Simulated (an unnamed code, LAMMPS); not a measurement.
**Glassy 77Na2O-23TiO2 (mol %) (66 atoms): cheaper and dearer calculations compared**

Aim: see how far forces, energy, pressure and gap of glassy 77Na2O-23TiO2 (mol %) (66 atoms) move when the settings change, and what each change costs. A setting counts as converged where the r.m.s. difference of forces stays under 1 % of the r.m.s. force.

Program: the unnamed code. Level of theory: Kohn-Sham DFT, PBE, PAW (set soft_2), plane waves. Results are calculated unless marked as measured.

This is a report of a sequence of runs, with most program output left out.

**1. Set-up**

The cell holds 66 atoms: 34 Na, 5 Ti and 27 O. Its edges and angles: a = 9.332 Å, b = 9.332 Å, c = 9.332 Å, α = 90.0°, β = 90.0°, γ = 90.0°. 66 atoms (34 Na, 5 Ti, 27 O) placed at random at 3.15 g/cm³, melted at 4000 K for 10 ps at fixed volume with the Morse and Coulomb pair potential with partial charges (Pedone, Malavasi, Menziani, Cormack and Segre, J. Phys. Chem. B 110, 11780 (2006)). Quenched from 4000 K to 300 K at 10 K/ps and fixed volume, held 10 ps at zero pressure.

What the set-up can't give: The quench rate of 10 K/ps is many orders above laboratory rates, so the cell is likely richer in defects and strain than a real sample. The starting topology of bonds comes from the classical model, and needn't be the one that DFT or experiment would give. The Brillouin zone is sampled at Γ only, in a cell whose shortest periodic width is 9 Å.

**2. Making the structure**

A classical potential supplies the starting structure, since it reaches far longer times than DFT.

This step: classical MD, Morse and Coulomb pair potential with partial charges (Pedone, Malavasi, Menziani, Cormack and Segre, J. Phys. Chem. B 110, 11780 (2006)) (LAMMPS 22 Jul 2025 - Update 4).

in.lmp

```
# melt-quench of Na34Ti5O27
units metal
atom_style charge
boundary p p p
region box block 0 9.1476 0 9.1476 0 9.1476
create_box 3 box
mass 1 22.9898   # Na
mass 2 47.8670   # Ti
mass 3 15.9990   # O
create_atoms 1 random 34 626220 NULL overlap 1.5 maxtry 2000
create_atoms 2 random 5 626227 NULL overlap 1.5 maxtry 2000
create_atoms 3 random 27 626234 NULL overlap 1.5 maxtry 2000
pair_style hybrid/overlay pedone 5.5 coul/long 8.0
pair_coeff * * coul/long
pair_coeff 1 3 pedone 0.023363 1.763867 3.006315 5   # Na-O
pair_coeff 2 3 pedone 0.024235 2.254703 2.708943 1   # Ti-O
pair_coeff 3 3 pedone 0.042395 1.379316 3.618701 22   # O-O
set type 1 charge 0.6
set type 2 charge 2.4
set type 3 charge -1.2
kspace_style pppm 1.0e-4
neigh_modify delay 0 every 1 check yes
thermo_style custom step time temp pe press density
thermo_modify norm yes
timestep 0.002
thermo 100
min_style cg
minimize 1e-4 1e-4 200 2000
reset_timestep 0
velocity all create 4000 626221 mom yes dist gaussian
fix lim all nve/limit 0.05
fix lan all langevin 4000 4000 0.2 626222 zero yes
thermo 500
run 1000 post no
# [... 7 lines left out ...]
fix md all nvt temp 4000 300 0.2
run 185000 post no
unfix md
thermo 1666
fix md all npt temp 300 300 0.2 iso 0 0 2
run 5000 post no
unfix md
write_dump all custom glass.dump id type xs ys zs modify sort id
```

Started as:

```bash
$ lmp -in in.lmp -log none -nocite
```

**3. Plane-wave single point**

This run is the reference for what follows, at a cutoff of 420 eV.

input.yaml

```yaml
crystal:
  lattice:
    - [9.33152, 0.0, 0.0]
    - [0.0, 9.33152, 0.0]
    - [0.0, 0.0, 9.33152]
  atoms:
    - { symbol: Na, position: [0.52285, 0.59943, 0.58862] }
    - { symbol: Na, position: [0.25659, 0.2103, 0.83652] }
    - { symbol: Na, position: [0.64329, 0.78982, 0.38463] }
    - { symbol: Na, position: [0.4568, 0.18163, 0.61382] }
    - { symbol: Na, position: [0.28488, 0.04788, 0.08115] }
    - { symbol: Na, position: [0.51856, 0.53808, 0.89679] }
    - { symbol: Na, position: [0.24742, 0.50402, 0.82528] }
    - { symbol: Na, position: [0.824, 0.23014, 0.32342] }
[... 54 atom lines left out ...]
    - { symbol: O, position: [0.97091, 0.75867, 0.75874] }
    - { symbol: O, position: [0.8269, 0.27976, 0.54271] }
    - { symbol: O, position: [0.33925, 0.7448, 0.68533] }
    - { symbol: O, position: [0.59123, 0.41447, 0.11409] }
kpoints:
  mp_grid: { grid: [1, 1, 1] }
hamiltonian:
  xc: pbe
scf:
  occupations: { method: gaussian, width: 0.025 }
output:
  forces: true
  stress: true
  populations: intrinsic
  dos:
    method: { smearing: { sigma: 0.1 } }
    de: 0.1
    projected: { site_lists: { Na: [Na], O: [O], Ti: [Ti] } }
  eigenvalues: true
  write_density: true
  write_potential: true
  volumetric_format: npy
  elf: true
```

Started as:

```bash
$ dft run input.yaml --threads 4 --pin off --max-ram 8192MiB --backend cpu --events-out ev --progress --plain --runs-dir out
```

Elapsed: 11 s, on 4 threads of Arm Neoverse V2, shared host; peak memory 1.1 GiB; 40 s of CPU time.

The run gave:

| Item | Value |
| --- | --- |
| free energy | -78391.8682 eV |
| free energy per atom | -1187.7556 eV/atom |
| SCF cycles | 11 |
| pressure | 8.92 GPa |
| r.m.s. force component | 0.9707 eV/Å |
| longest force | 4.166 eV/Å |
| Fermi energy | 7.038 eV |
| gap (highest filled to lowest empty level) | 1.969 eV |

The r.m.s. force component of 0.97 eV/Å and the pressure of 8.9 GPa set the scale for the differences below.

**4. Support functions low**

The cell is solved in localised support functions.

This step: Kohn-Sham DFT, PBE, PAW (set soft_2), localised support functions (low) (unnamed code).

input.yaml, the sections that differ from step 3:

```yaml
scf:
  occupations: { method: gaussian, width: 0.025 }
  eigensolver: { kind: { support_functions: { accuracy: low } } }
  max_iter: 150
output:
  forces: true
  stress: true
  populations: true
  dos:
    method: { smearing: { sigma: 0.15 } }
    de: 0.1
    projected: { site_lists: { Na: [Na], O: [O], Ti: [Ti] } }
  eigenvalues: true
# crystal, kpoints, hamiltonian: as in step 3
```

It took 2 min on 4 threads; peak memory 2.6 GiB.

The program notes that the band table was not solved further than the SCF left it and it switched symmetry off.

Keys that differ from the reference: support_functions.accuracy = "low" and scf.max_iter = 150.

Forces differ from the reference by 1.2 meV/Å r.m.s., 0.13 % of their size, well within a tolerance of 1 %; the energy by -3.4 meV/atom. It took 2 min and 12 cycles; the reference's time can't be set against it, since the two runs asked for unlike analyses.

**5. Charge +1 (spin polarised)**

One electron is taken out with the atoms held, which probes the frontier levels; spin is allowed. Besides, the occupations change to fermi-dirac smearing of 0.025 eV.

This step: Kohn-Sham DFT, PBE, PAW (set soft_2), plane waves (unnamed code).

input.yaml, the sections that differ from step 4:

```yaml
total_charge: 1
scf:
  occupations: { method: fermi_dirac, width: 0.025 }
output:
  forces: true
  stress: true
  populations: intrinsic
  dos:
    method: { smearing: { sigma: 0.08 } }
    de: 0.1
    projected: { site_lists: { Na: [Na], O: [O], Ti: [Ti] } }
  eigenvalues: true
  write_density: true
  write_potential: true
  volumetric_format: npy
magnetization:
  spin_polarized: true
# crystal, kpoints, hamiltonian: as in step 4
```

Wall time 35 s (4 threads); peak memory 1.7 GiB.

The program notes that spin was on with no starting moments and the stability of the SCF solution was not settled.

Keys that differ from the reference: magnetization.spin_polarized = true, scf.occupations.method = "fermi_dirac" and total_charge = 1.

Forces differ from the reference by 137 meV/Å r.m.s., 14 % of their size. It took 35 s and 32 cycles; the reference's time can't be set against it, since the two runs asked for unlike analyses. The charged cell sits on a uniform background, and 3 levels, counted over both spins, are partly filled, with a moment of 1.00 μB; smearing, self-interaction or a start without moments can each leave the charge so.

Read from the output:

```yaml
free_energy: -78397.7377 eV
free_energy_per_atom: -1187.8445 eV/atom
scf_cycles: 32
pressure: 10.05 GPa
r_m_s_force_component: 0.9316 eV/Å
longest_force: 4.2 eV/Å
fermi_energy: 5.717 eV
levels_partly_filled_by_over_2_per_cent: 3
total_moment: 0.9968 μB
absolute_moment: 1.171 μB
```

Length of the force by element and coordination:

```csv
element,coordination,atoms,mean length of the force (eV/Å),spread,least,most
Na,all,34,0.942,0.423,0.282,2.08
Na,4,21,1.04,0.433,0.405,2.08
Na,5,11,0.806,0.379,0.282,1.42
Na,6,2,0.662,0.0341,0.628,0.697
O,all,27,1.79,0.992,0.386,4.20
O,5,6,2.05,0.955,0.849,3.75
O,6,6,2.23,1.09,0.949,4.20
O,7,13,1.62,0.883,0.386,3.40
O,9,2,0.803,0.0403,0.763,0.843
Ti,all,5,2.05,0.552,1.36,2.92
Ti,4,2,2.08,0.336,1.75,2.42
Ti,5,2,2.14,0.781,1.36,2.92
Ti,6,1,1.80,0,1.80,1.80
```

Intrinsic-atomic-orbital charges by element and coordination:

```csv
element,coordination,atoms,mean charge (e),spread,least,most
Na,all,34,0.723,0.008,0.705,0.739
Na,4,21,0.723,0.0081,0.705,0.736
Na,5,11,0.722,0.0083,0.707,0.739
Na,6,2,0.720,0.0042,0.716,0.725
O,all,27,-1.09,0.148,-1.42,-0.916
O,5,6,-0.966,0.0341,-1.01,-0.921
O,6,6,-1.06,0.148,-1.36,-0.916
O,7,13,-1.12,0.103,-1.36,-1.03
O,9,2,-1.41,0.0081,-1.42,-1.40
Ti,all,5,1.19,0.058,1.10,1.25
Ti,4,2,1.12,0.0242,1.10,1.15
Ti,5,2,1.22,0.0212,1.20,1.25
Ti,6,1,1.25,0,1.25,1.25
```

Magnetic moments by element and coordination:

```csv
element,coordination,atoms,mean moment (μB),spread,least,most
Na,all,34,0,2.0e-4,-5.0e-4,4.0e-4
Na,4,21,0,2.0e-4,-5.0e-4,4.0e-4
Na,5,11,1.0e-4,2.0e-4,-1.0e-4,4.0e-4
Na,6,2,0,0,0,0
O,all,27,0.0334,0.0351,-1.0e-4,0.107
O,5,6,0.0383,0.0415,-1.0e-4,0.102
O,6,6,0.0323,0.0403,0,0.107
O,7,13,0.0363,0.0292,6.0e-4,0.0913
O,9,2,0.0028,5.0e-4,0.0023,0.0033
Ti,all,5,-0.0055,0.0047,-0.0126,-2.0e-4
Ti,4,2,-2.0e-4,0,-2.0e-4,-2.0e-4
Ti,5,2,-0.0099,0.0027,-0.0126,-0.0071
Ti,6,1,-0.0074,0,-0.0074,-0.0074
```

Density of states as counts of states in windows of 1 eV (from the Fermi level), total and the larger projections:

```csv
from (eV),to (eV),total up,total down,O p,Ti d,Na s,O s
-18,-17,0.0,0.0,0.0,0.0,0.0,0.0
-17,-16,8.2,7.5,0.0,0.5,0.8,12.9
-16,-15,15.1,15.3,0.0,1.1,1.2,27.1
-15,-14,3.7,4.2,0.0,0.0,0.5,7.2
-14,-4,0.0,0.0,0.0,0.0,0.0,0.0
-4,-3,13.2,12.8,18.8,4.8,2.0,0.1
-3,-2,23.0,22.4,36.8,4.8,1.9,0.4
-2,-1,21.7,21.5,39.3,0.8,1.7,0.2
-1,0,23.1,23.6,44.3,0.3,0.9,0.1
0,1,0.0,0.6,0.6,0.0,0.0,0.0
1,2,0.0,0.0,0.0,0.0,0.0,0.0
2,3,1.0,1.0,0.1,0.0,1.3,0.4
3,4,6.5,6.4,1.6,7.8,2.5,0.4
4,5,11.3,11.3,3.8,11.3,5.1,0.8
```

The curve was stored every 0.10 eV, coarse against its broadening of 0.08 eV, so these counts are rough.

Between -26 and -18 eV lie 204 more states.

The stored curve holds about 419 of the 527 electrons; the rest, give or take the few that broadening carries across the Fermi level, lie in deeper levels below its range.

The levels nearest the highest filled one (over half full), pooled over k-points and spins:

```csv
level less the highest filled one (eV),occupation
-0.187,1
-0.177,1
-0.158,0.999
-0.0997,0.99
-0.0374,0.892
0,0.649
0.0183,0.471
2.38,0
2.39,0
3.50,0
3.50,0
3.68,0
```

Spin density in the bc plane at fractional x = 0.470, with atoms of Na and Ti and O within 0.2 Å of it.

Values in units of 1e-2 e/Å³, 13 rows by 16 columns, each cell a mean:
```
 0.0  0.0  0.0  0.0  0.0  0.0  0.0  0.0  0.0  0.0  0.0  0.0  0.0  0.0  0.0  0.0
 0.0  0.0  0.0  0.0  0.0  0.0  0.0  0.0  0.0  0.0  0.0  0.0  0.0  0.0  0.0  0.0
 0.0  0.0  0.0  0.0  0.0  0.1  0.1  0.0  0.0  0.0  0.0  0.0  0.0  0.0  0.0  0.0
 0.0  0.0  0.0  0.0  0.0  0.1  0.3  0.0  0.0  0.0  0.0  0.0  0.0  0.0  0.0  0.0
 0.0  0.0  0.0  0.0  0.0  0.0  0.2  0.0  0.0  0.0  0.0  0.0  0.0  0.0  0.0  0.0
 0.0  0.0  0.0  0.0  0.0  0.0  0.0  0.0  0.0  0.0  0.0  0.0  0.0  0.0  0.0  0.0
 0.0  0.0  0.0  0.0  0.1  0.2  0.1  0.0  0.0  0.0  0.0  0.0  0.0  0.0  0.0  0.0
 0.0  0.0  0.0  0.0  1.2  3.9  0.6  0.0  0.2  0.1  0.1  0.1  0.0  0.0  0.0  0.0
 0.0  0.0  0.1  1.2  8.4  5.2  0.4  0.0  1.2  2.0  1.7  0.2  0.0  0.0  0.0  0.0
 0.1  0.0  0.0  0.4  1.5  0.3 -0.2 -0.3  0.0  0.2  0.4  0.1  0.0  0.0  0.2  0.4
 0.0  0.0  0.0  0.0 -0.1 -0.1 -0.1 -0.3 -0.2  0.0  0.0  0.0  0.0  0.0  0.1  0.0
 0.0  0.0  0.0  0.0  0.0  0.0  0.0  0.0  0.0  0.0  0.1  0.0  0.0  0.0  0.0  0.0
 0.0  0.0  0.0  0.0  0.0  0.0  0.0  0.0  0.0  0.1  0.1  0.0  0.0  0.0  0.0  0.0
```
Columns run along b (9.3 Å), rows up along c (9.3 Å). Atoms in or near the plane, at fractional coordinates: Na at (0.18, 0.61), Ti at (0.87, 0.75), O at (0.30, 0.35), O at (0.39, 0.72), O at (0.59, 0.33), O at (0.94, 0.25).

Electrostatic potential energy in the bc plane at fractional x = 0.470, with atoms of Na and Ti and O within 0.2 Å of it. With pseudopotentials it is smooth inside the atoms' cores, unlike the true potential.

Values in eV, 13 rows by 16 columns, each cell a mean:
```
 10   9   4 -18 -28  -2   7   4  -7  -2   7  10  10  10  10  10
 10  10   6  -7 -14   3   7   2 -20 -10   7  10   8   3   2   7
  8  10   8   6   7   5  -1   7   5   6   8   9  -2 -24 -26  -6
  8   8   4   3   8 -16 -33  -6   9   7   8   8  -4 -26 -28  -8
  9   3 -24 -27   1   2  -6   6   5  -6  -1   7   6  -1  -2   4
  9   4 -17 -20   1   7   8   7   1 -18  -8   5   8   8   9   8
  9   7   5   6   8   8   7   7   7   5   5   6   5   5   8  10
  9   8   9   9  -7  -5   9  10   7  -1   7   8   4   4   8  10
 10   9   9   5 -29 -27   3   5 -11 -33 -12  10   8   9   6   3
  2   9   7   8   3  -1 -13 -20  -9  -7   5   9   9  10 -19 -31
  8   6   0   3   8   2 -19 -26  -9   6   7   2   4   9   1  -7
  8   5   3   5   8   8   3   0   5   8   4  -8  -1   7   9   9
  8   7   5   3   3   7   9   9   9   9   7   5   6   8   9   8
```
Columns run along b (9.3 Å; values clipped at the 3rd and 97th percentile), rows up along c (9.3 Å). Atoms in or near the plane, at fractional coordinates: Na at (0.18, 0.61), Ti at (0.87, 0.75), O at (0.30, 0.35), O at (0.39, 0.72), O at (0.59, 0.33), O at (0.94, 0.25).

**6. Functional r2SCAN (500 eV)**

The meta-GGA r2SCAN uses the kinetic energy density as well as the density and its gradient. Besides, the cutoff goes from 420 to 500 eV.

This step: Kohn-Sham DFT, r2SCAN, PAW (set soft_2), plane waves (unnamed code).

input.yaml, the sections that differ from step 5:

```yaml
hamiltonian:
  xc: r2scan
scf:
  occupations: { method: gaussian, width: 0.025 }
output:
  forces: true
  stress: true
  populations: true
  dos:
    method: { smearing: { sigma: 0.08 } }
    de: 0.1
    projected: { site_lists: { Na: [Na], O: [O], Ti: [Ti] } }
  eigenvalues: true
# crystal, kpoints: as in step 5
# total_charge: removed
# magnetization: removed
```

The job ended after 30 s (4 threads; peak memory 2.3 GiB; 1.9 min of CPU time).

Forces differ from the reference by 44 meV/Å r.m.s., 4.5 % of their size; the pressure by -3.3 GPa and the gap by +0.55 eV. It took 30 s and 11 cycles; the reference's time can't be set against it, since the two runs asked for unlike analyses.

**7. Functional RPBE**

This functional strengthens the gradient correction of exchange, which tends to weaken binding against PBE.

This step: Kohn-Sham DFT, RPBE, PAW (set soft_2), plane waves (unnamed code).

input.yaml: that of step 6 with these lines changed.

```diff
@@ -10,3 +10,3 @@
 hamiltonian:
-  xc: r2scan
+  xc: rpbe
 scf:
@@ -16,3 +16,3 @@
   stress: true
-  populations: true
+  populations: intrinsic
   dos:
```

Elapsed: 9.9 s, on 4 threads; peak memory 1.1 GiB.

Forces differ from the reference by 49 meV/Å r.m.s., 5.1 % of their size; the pressure by +3.4 GPa and the gap by +0.15 eV.

**8. Functional HSE06**

HSE06 mixes in a quarter of exact exchange at short range, which counters self-interaction, at a higher cost.

This step: Kohn-Sham DFT, HSE06, PAW (set soft_2), plane waves (unnamed code).

input.yaml, the sections that differ from step 7:

```yaml
hamiltonian:
  xc: hse06
output:
  forces: true
  stress: true
  populations: true
  dos:
    method: { smearing: { sigma: 0.15 } }
    de: 0.1
    projected: { site_lists: { Na: [Na], O: [O], Ti: [Ti] } }
  eigenvalues: true
# crystal, kpoints, scf: as in step 7
```

The job ended after 2.4 min (4 threads; peak memory 2.2 GiB).

The program notes that the exchange threshold is loose for the stress and the SCF threshold is loose for the stress.

Forces differ from the reference by 121 meV/Å r.m.s., 12 % of their size; the pressure by -3.4 GPa and the gap by +1.5 eV. It took 2.4 min and 22 cycles; the reference's time can't be set against it, since the two runs asked for unlike analyses.

Numbers from this run:

```yaml
free_energy: -78389.1396 eV
free_energy_per_atom: -1187.7142 eV/atom
scf_cycles: 22
pressure: 5.534 GPa
r_m_s_force_component: 0.9005 eV/Å
longest_force: 3.725 eV/Å
fermi_energy: 6.668 eV
spacing_of_highest_filled_and_lowest_empty_level: 3.431 eV
spilling_of_the_projection: 0.005005
```

Length of the force by element and coordination:

```csv
element,coordination,atoms,mean length of the force (eV/Å),spread,least,most
Na,all,34,0.953,0.428,0.272,2.08
Na,4,21,1.05,0.448,0.378,2.08
Na,5,11,0.793,0.364,0.272,1.35
Na,6,2,0.78,0.0678,0.712,0.848
O,all,27,1.68,0.888,0.267,3.73
O,5,6,1.80,0.783,0.644,3.15
O,6,6,2.01,0.93,1.02,3.73
O,7,13,1.61,0.878,0.267,3.02
O,9,2,0.786,6.0e-4,0.785,0.786
Ti,all,5,2.21,0.560,1.34,2.90
Ti,4,2,2.12,0.303,1.81,2.42
Ti,5,2,2.12,0.782,1.34,2.90
Ti,6,1,2.57,0,2.57,2.57
```

Löwdin charges by element and coordination (they lack the spilled electrons, 0.040 e an atom on average):

```csv
element,coordination,atoms,mean charge (e),spread,least,most
Na,all,34,0.743,0.0067,0.728,0.758
Na,4,21,0.743,0.0068,0.728,0.753
Na,5,11,0.742,0.0069,0.732,0.758
Na,6,2,0.743,0.0024,0.740,0.745
O,all,27,-1.09,0.123,-1.35,-0.926
O,5,6,-0.987,0.0403,-1.04,-0.926
O,6,6,-1.06,0.125,-1.30,-0.955
O,7,13,-1.12,0.0868,-1.31,-1.03
O,9,2,-1.34,0.0077,-1.35,-1.34
Ti,all,5,1.37,0.069,1.27,1.45
Ti,4,2,1.30,0.0281,1.27,1.32
Ti,5,2,1.41,0.0297,1.38,1.44
Ti,6,1,1.45,0,1.45,1.45
```

Density of states as counts of states in windows of 1 eV (from the Fermi level), total and the larger projections:

```csv
from (eV),to (eV),total,O p,Ti d,Na s
-18,-17,2.5,0.0,0.0,0.2
-17,-7,0.0,0.0,0.0,0.0
-7,-6,0.2,0.2,0.0,0.0
-6,-5,32.8,24.6,5.5,2.0
-5,-4,40.7,34.1,3.3,1.5
-4,-3,39.1,35.8,0.7,1.4
-3,-2,40.8,38.5,0.3,0.9
-2,-1,8.4,8.0,0.1,0.1
-1,1,0.0,0.0,0.0,0.0
1,2,2.0,0.1,0.0,1.3
2,3,1.1,0.1,0.2,0.6
3,4,15.0,1.6,8.0,3.8
4,5,25.5,3.8,12.7,5.8
```

Between -26 and -18 eV lie 60 more states.

The stored curve holds about 224 of the 528 electrons; the rest, give or take the few that broadening carries across the Fermi level, lie in deeper levels below its range.

The levels nearest the highest filled one (over half full), pooled over k-points and spins:

```csv
level less the highest filled one (eV),occupation
-0.386,2
-0.373,2
-0.293,2
-0.249,2
-0.0709,2
0,2
3.43,0
4.66,0
5.07,0
5.13,0
5.20,0
5.33,0
```

**9. Cutoff 250 eV**

The basis is cut, and this run measures the price in accuracy. It goes from 420 to 250 eV.

This step: Kohn-Sham DFT, PBE, PAW (set soft_2), plane waves (unnamed code).

input.yaml, the sections that differ from step 8:

```yaml
hamiltonian:
  xc: pbe
output:
  forces: true
  stress: true
  populations: true
  dos:
    method: { smearing: { sigma: 0.1 } }
    de: 0.1
    projected: { site_lists: { Na: [Na], O: [O], Ti: [Ti] } }
  eigenvalues: true
basis:
  ecutwfc: "250 eV"
# crystal, kpoints, scf: as in step 8
```

The job ended after 6.2 s (4 threads; peak memory 0.65 GiB; 23 s of CPU time).

The program notes that the cutoff lies under the one recommended for these potentials.

Forces differ from the reference by 158 meV/Å r.m.s., 16 % of their size, far over a tolerance of 1 %; the energy by +1120 meV/atom, the pressure by -0.12 GPa and the gap by -0.085 eV. The setting is coarser than the default on purpose.

**10. All settings compared**

Differences are against the plane-wave reference (Kohn-Sham DFT, PBE, PAW (set soft_2), plane waves), whose r.m.s. force component is 0.971 eV/Å. Energies are set beside the reference only for runs with its functional, potentials and electron count. The program adds a Pulay correction for the finite basis to its stress, so pressure follows the cutoff otherwise than in a code without one. Times are for 4 threads of Arm Neoverse V2, shared host. The reference's time includes ELF and grids, which some other runs skip.

```csv
run,"Δ force, r.m.s. (meV/Å)",share of r.m.s. force (%),Δ energy (meV/atom),Δ pressure (GPa),Δ gap (eV),cycles,time,host memory (GiB)
reference,-,-,-,-,-,11,11 s,1.1
support functions low,1.24,0.128,-3.40,-0.0057,0.0014,12,2 min,2.6
charge +1 (spin polarised),137,14.1,-,-,-,32,35 s,1.7
functional r2SCAN (500 eV),43.6,4.49,-,-3.27,0.549,11,30 s,2.3
functional RPBE,49.5,5.10,-,3.43,0.149,12,9.9 s,1.1
functional HSE06,121,12.4,-,-3.39,1.46,22,2.4 min,2.2
cutoff 250 eV,158,16.3,1120,-0.125,-0.0853,12,6.2 s,0.65
```

[end of part 1 of 2]

[Logs are printed without paths, hosts, clocks, repeated set-up lines and the standing remarks that a program may print on its own settings, such as how far it seeks lower states.]

[Hosts, paths, dates, database ids (printed as entryN), source tags and the programs' standing remarks are cut or masked in the printed files.]
